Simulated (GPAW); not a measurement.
# O K edge of the forms of ZrO2

How far does the O K near-edge structure depend on which form of ZrO2 is probed?

Each spectrum comes from a core-hole supercell calculation (GPAW, PBE, full core hole (charged cell), supercells with 5.1 to 6.2 Å between holes, Gaussian full width 0.9 eV up to 4 eV, rising linearly to 3.5 eV at 25 eV). Logs are left out.

The database entry behind the starting cell differs from later determinations by our own check (about 0.5 % short), so it need not match the best structure at ambient conditions.

### Step 1. The absorbers

| crystal | absorber's surroundings | own zero (eV) | rising edge (eV) | first and strongest maxima up to 24 eV above its own zero, eV (height) |
| --- | --- | --- | --- | --- |
| ZrO2 (P4_2/nmc) | 2 Zr at 2.08 Å and 2 Zr at 2.37 Å (distorted tetrahedral, site symmetry 2mm) | 530.8 | 530.9 | 0.7 eV (1.91), 3.7 eV (2.73), 11.1 eV (1.28) and 21.4 eV (0.96) |
| ZrO2 (Cubic zirconia, Fm-3m) | 4 Zr at 2.20 Å (tetrahedral, site symmetry -43m) | 530.6 | 530.6 | 0.6 eV (1.75), 3.6 eV (2.97), 11.3 eV (1.44) and 22.6 eV (1.15) |

Volume per atom: 11.16 Å³ (P4_2/nmc) and 10.86 Å³ (Fm-3m).

The rising edge is the photon energy at which the scaled intensity first reaches 0.6 (total-energy differences plus the lowest empty eigenvalue of the charged cell, less 8.9 eV, the free-atom term for the hole's spin); it carries a common error. Such values are good to a few eV.

### Step 2. The spectra

Energy from 530.6 eV, the lowest zero; each curve has a mean of 1 over its first 20 eV:

```csv
E (eV),ZrO2 P4_2/nmc,ZrO2 Fm-3m
-2.00,0.00,0.00
-1.25,0.00,0.00
-0.50,0.01,0.05
0.25,0.68,1.23
1.00,1.86,1.17
1.75,0.44,0.15
2.50,0.84,0.74
3.25,2.09,2.63
4.00,2.66,2.53
4.75,1.41,1.38
5.50,0.81,0.71
6.25,0.62,0.68
7.00,0.60,0.70
7.75,0.51,0.52
8.50,0.40,0.33
9.25,0.48,0.32
10.00,0.92,0.73
10.75,1.25,1.29
11.50,1.28,1.43
12.25,1.26,1.36
13.00,1.19,1.33
13.75,1.06,1.21
14.50,0.94,1.03
15.25,0.91,0.92
16.00,0.90,0.89
16.75,0.82,0.85
17.50,0.70,0.77
18.25,0.62,0.67
19.00,0.66,0.61
19.75,0.77,0.66
20.50,0.89,0.79
21.25,0.96,0.96
22.00,0.95,1.11
22.75,0.88,1.15
23.50,0.79,1.06
24.25,0.71,0.88
25.00,0.65,0.69
25.75,0.61,0.55
26.50,0.59,0.48
27.25,0.58,0.46
28.00,0.59,0.47
28.75,0.60,0.49
29.50,0.64,0.54
30.25,0.70,0.62
31.00,0.77,0.72
31.75,0.82,0.79
```

### Step 3. Reading

After the best relative shift (up to 4 eV allowed) the shapes differ by 15 % r.m.s. (of the curve's own r.m.s. level). Between 0 and 20 eV on the axis shown, they part most near 1.2 eV, where ZrO2 (P4_2/nmc) is higher by 0.8. The rising edges coincide within 0.3 eV. The computed edges of the forms differ. How much of a difference is left by the finite cells wasn't tested for these crystals. A K edge sees empty p states; the first features are O p mixed into the empty d states of the Zr neighbours, and the broad ones above probably into the cations' higher empty bands.

 Lifetime broadening is put in by hand, and intensities beyond about 20 eV depend on it. Meshes are coarse enough for small ripples in ZrO2 (P4_2/nmc) and ZrO2 (Cubic zirconia, Fm-3m). All cells keep the holes under 6.5 Å apart, so shapes are probably not fully converged. The structures are entries of the Crystallography Open Database, used as given.

Wall times in the study that this comes from, which may hold more runs than are used here (GPAW, PBE, ZrO2, cutoff 500 eV), on shared hosts:

| run | atoms | k-mesh | spectrum's k-mesh | empty bands | core hole | hardware | runs | wall time |
| --- | --- | --- | --- | --- | --- | --- | --- | --- |
| SCF | 3 | 8×8×8 | – | – | – | 4 MPI ranks of Intel Xeon Platinum 8559C (Emerald Rapids) | 1 | 5.6 s |
| SCF | 18 | 3×4×4 | – | – | – | 4 MPI ranks of Intel Xeon Platinum 8559C (Emerald Rapids) | 5 | 50 s to 2.3 min each |
| core-level spectrum | 18 | 3×4×4 | 4×5×5 | 149 | FCH | 4 MPI ranks of Intel Xeon Platinum 8559C (Emerald Rapids) | 1 | 4 min |
| SCF | 6 | 7×7×5 | – | – | – | 4 MPI ranks of Arm Neoverse N1 | 1 | 27 s |
| SCF | 12 | 4×4×4 | – | – | – | 4 MPI ranks of Arm Neoverse N1 | 5 | 78 to 100 s each |
| core-level spectrum | 12 | 4×4×4 | 5×5×5 | 103 | FCH | 4 MPI ranks of Arm Neoverse N1 | 1 | 4.6 min |

[Logs are printed without paths, hosts, clocks, repeated set-up lines and the standing remarks that a program may print on its own settings, such as how far it seeks lower states.]

[Hosts, paths, dates, database ids (printed as entryN), source tags and the programs' standing remarks are cut or masked in the printed files.]
